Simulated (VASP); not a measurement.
# Levels of AlAs at Γ from a nearest-neighbour sp³ tight-binding model

## Problem

Aluminium arsenide is grown as a barrier layer against gallium arsenide, and tight binding is a common way to treat such layers atom by atom. Before using it there, one would like to know what it gives for the bulk crystal when none of its parameters is fitted to AlAs.

Take one s and three p orbitals on each atom of the zinc-blende crystal, with coupling between nearest neighbours only. The term values are tabulated LDA levels of the free atoms. The s-s hopping is fixed by the free-electron limit. The p-p coupling is carried over from silicon, where it is read from a Kohn-Sham calculation with the PBE functional, and is assumed to scale as $d^{-2}$. The starting structures of the calculations came from the Crystallography Open Database (AlAs) and the Materials Project (Si).

| quantity | symbol | value | unit | origin |
| --- | --- | --- | --- | --- |
| bond length | $d$ | 2.451 | Å | from the cell |
| s level of As | $\varepsilon_s^a$ | −0.5237 | Ha | tabulated LDA level of the free atom (pymatgen's element data) |
| p level of As | $\varepsilon_p^a$ | −0.1975 | Ha | tabulated LDA level of the free atom (pymatgen's element data) |
| s level of Al | $\varepsilon_s^c$ | −0.2869 | Ha | tabulated LDA level of the free atom (pymatgen's element data) |
| p level of Al | $\varepsilon_p^c$ | −0.1025 | Ha | tabulated LDA level of the free atom (pymatgen's element data) |
| bond length of Si | $d_0$ | 2.357 | Å | from the cell |
| separation of the threefold conduction and valence levels at Γ in Si | $2E_{xx}^0$ | 2.560 | eV | computed [1] |

[1] Computed: VASP 6.6.1, plane waves and PAW, Kohn-Sham DFT, PBE.

Constants: $\hbar^2/2m_0$ = 3.81 eV Å²; $E_h$ = 27.211 eV.

1. Find the s-s coupling at Γ, which is four times the hopping $|V_{ss}|$, and the separation of the two s-like levels there.
2. Find the separation of the two threefold p-like levels, and say on which atom the valence top mainly sits.
3. Find the valence width and the height of the s-like conduction level above the valence top. Compare the width with that of a free-electron gas of the same density.
4. Hold the results against a PBE calculation for AlAs, and decide which inputs can be responsible for the misses.

## Solution

### Two-level problems at Γ

At Γ all Bloch phases equal one. The s-p couplings of an atom to its four tetrahedral neighbours then sum to zero, so s and p separate. The s sums form the matrix

$$\begin{pmatrix}\varepsilon_s^a & 4V_{ss}\\ 4V_{ss} & \varepsilon_s^c\end{pmatrix},$$

where $a$ stands for As and $c$ for Al. Each p direction gives a matrix of the same form. Every bond has a squared direction cosine of 1/3, so the coupling is $E_{xx}=\tfrac43V_{pp\sigma}+\tfrac83V_{pp\pi}$. In both cases the levels lie at the mean of the two term values, plus or minus the root of (half difference)² + (coupling)².

### The s levels

In an empty lattice the bonding s level corresponds to the constant wave. The antibonding one belongs to the ⟨111⟩ plane waves, at $(\hbar^2/2m_0)\,3(2\pi/a)^2$ above it. For equal atoms the model separation is $8|V_{ss}|$. Equating the two, with $a=4d/\sqrt3$, gives

$$|V_{ss}|=\frac{9\pi^2}{64}\,\frac{\hbar^2}{m_0d^2}.$$

Since $\hbar^2/m_0$ is twice the tabulated constant,

$$4|V_{ss}|=4\times\frac{9\pi^2}{64}\times\frac{2\times3.81\ \text{eV Å}^2}{(2.451\ \text{Å})^2}=7.042\ \text{eV}.$$

Half the difference of the s term values is

$$\delta_s=\frac{(-0.2869+0.5237)\times27.211\ \text{eV}}{2}=3.222\ \text{eV},$$

and the separation follows:

$$\Gamma_{1c}-\Gamma_{1v}=2\sqrt{3.222^2+7.042^2}\ \text{eV}=15.49\ \text{eV}.$$

With $\delta_s=0$ it would return to the empty-lattice value, 2 × 7.042 eV.

### The p levels

In silicon the two atoms are alike, so the p-like separation is $2E_{xx}^0$. Scaled to the longer bond of AlAs,

$$E_{xx}=\frac{2.560\ \text{eV}}{2}\left(\frac{2.357}{2.451}\right)^2=1.184\ \text{eV}.$$

The term values give

$$\delta_p=\frac{(-0.1025+0.1975)\times27.211\ \text{eV}}{2}=1.293\ \text{eV},$$

$$\Gamma_{15c}-\Gamma_{15v}=2\sqrt{1.293^2+1.184^2}\ \text{eV}=3.506\ \text{eV}.$$

The polarity is

$$\alpha_p=\frac{1.293}{3.506/2}=0.74.$$

The derivative of the lower level with respect to $\varepsilon_p^a$ is the weight of that state on As. It equals $(1+\alpha_p)/2$, or nearly nine tenths: the valence top is mostly an arsenic p state.

### Valence width and conduction level

Let $M$ be the mean p term value less the mean s term value:

$$M=\frac{(-0.1975-0.1025+0.5237+0.2869)\times27.211\ \text{eV}}{2}=6.947\ \text{eV}.$$

The width runs from the bonding s level to the bonding p level:

$$W=M-\frac{3.506\ \text{eV}}{2}+\frac{15.49\ \text{eV}}{2}=12.94\ \text{eV}.$$

The s-like conduction level lies above the valence top by

$$E_0=15.49\ \text{eV}-12.94\ \text{eV}=2.550\ \text{eV}.$$

For free electrons, eight in a cell of volume $a^3/4$ with $a=5.660$ Å, the width is

$$E_F=\frac{\hbar^2}{2m_0}\left(\frac{3\pi^2\times8}{a^3/4}\right)^{2/3}=3.81\times\left(\frac{3\pi^2\times8}{45.34}\right)^{2/3}\text{eV}=11.47\ \text{eV}.$$

### Comparison with the Kohn-Sham levels

| quantity | by hand | reference | unit | hand value less reference |
| --- | --- | --- | --- | --- |
| separation of the s-like levels, against the Kohn-Sham bands | 15.49 | 13.91 (a) | eV | +1.58 (+11.4 %) |
| separation of the p-like levels | 3.506 | 4.284 (a) | eV | −0.778 (−18.2 %) |
| valence width, tight binding | 12.94 | 11.87 (a) | eV | +1.1 (+9.0 %) |
| valence width, free electrons | 11.47 | 11.87 (a) | eV | −0.40 (−3.4 %) |
| s-like conduction level | 2.550 | 2.047 (a) | eV | +0.503 |

(a) Full calculation, as in [1].

The model puts the levels in the right order, but the s separation is too large and the p separation too small.

**The s separation.** The hopping is too strong. This can be shown within the two-level form: even with equal s term values the separation would be 2 × 7.042 eV, still above the reference of 13.91 eV. With $\delta_s$ kept, the hopping would have to be about an eighth smaller. That the matching was done without a crystal potential does not explain this by itself: in silicon the same rule gives the s separation of the Kohn-Sham calculation to within one per cent. The rule fails when it is carried over to the polar crystal and combined with the free-atom term values. The missing relativistic lowering of the arsenic s level does not help, because it would increase $\delta_s$.

**The p separation.** The assumed scaling is not the main cause. Using the silicon coupling unscaled would add only about 0.1 eV to a separation that is 0.778 eV too small. Either the coupling must be nearly half as large again, or the p term values must lie about 1 eV further apart. The second could come from an incomplete cancellation between charge transfer and the Madelung potential, but that is conjecture. Such a shift would move s and p levels of an atom alike, and so would make the s separation worse by roughly 0.4 eV.

**The conduction level.** Written out, $E_0$ is half the s separation plus half the p separation less $M$. The two misses therefore enter as about +0.8 and −0.4 eV and partly cancel; a small error of $M$ adds the remaining 0.1 eV. With equal signs the two misses alone would have put $E_0$ wrong by about 1.2 eV. In $W$ the p separation enters with the opposite sign, and the same two misses add. The moderate error of $E_0$ is thus partly luck. Nor does its lying above the PBE value make it a better prediction of experiment, although PBE places conduction levels too low: nothing in the model corrects that fault.

**The free-electron width.** Its closeness to the reference is no evidence for free-electron bands. $E_F$ depends on the density alone, while the same empty lattice puts the valence top at Γ about 14 eV above the bottom.

Without fitting, then, the model is good for the order of the levels, the character of the valence top, and the valence width and the two separations to within a fifth of their values. It is not good enough for designing a barrier. AlAs also has an indirect gap, with its lowest conduction states near X, so $E_0$ is not the band gap.

### Range of validity

- **Temperature.** The formulas describe a static lattice. Up to room temperature, expansion and lattice vibrations shift the levels by roughly a tenth of an eV, less than the model's own errors. Finer work needs the electron-phonon coupling.
- **Size.** The levels are those of bulk Γ states. In layers a few nanometres thick, confinement mixes in other wave vectors, and an envelope-function or layer-by-layer tight-binding calculation takes over.
- **Doping.** Light and moderate doping leaves the levels nearly in place. In heavily doped material, band filling, screening and impurity bands must be added; electrons then collect near X, not at Γ.
- **Coupling.** The $d^{-2}$ laws serve for small changes of bond length. When the term-value difference far exceeds the hopping, the crystal is ionic and the site potentials must be found self-consistently. Spin-orbit coupling, left out here, splits the valence top by a few tenths of an eV and is needed for any finer description of the holes.

Wall times in the study that this comes from, which may hold more runs than are used here (VASP, SCF and bands, PBE, 2 atoms, k-mesh 6×6×6, cutoff 300 eV), on shared hosts:

| formula | hardware | wall time |
| --- | --- | --- |
| AlAs | 8 MPI ranks of Intel Xeon Platinum 8559C (Emerald Rapids) | 2.2 s |
| Si | 4 MPI ranks of Intel Xeon 6975P-C (Granite Rapids) | 2.8 s |
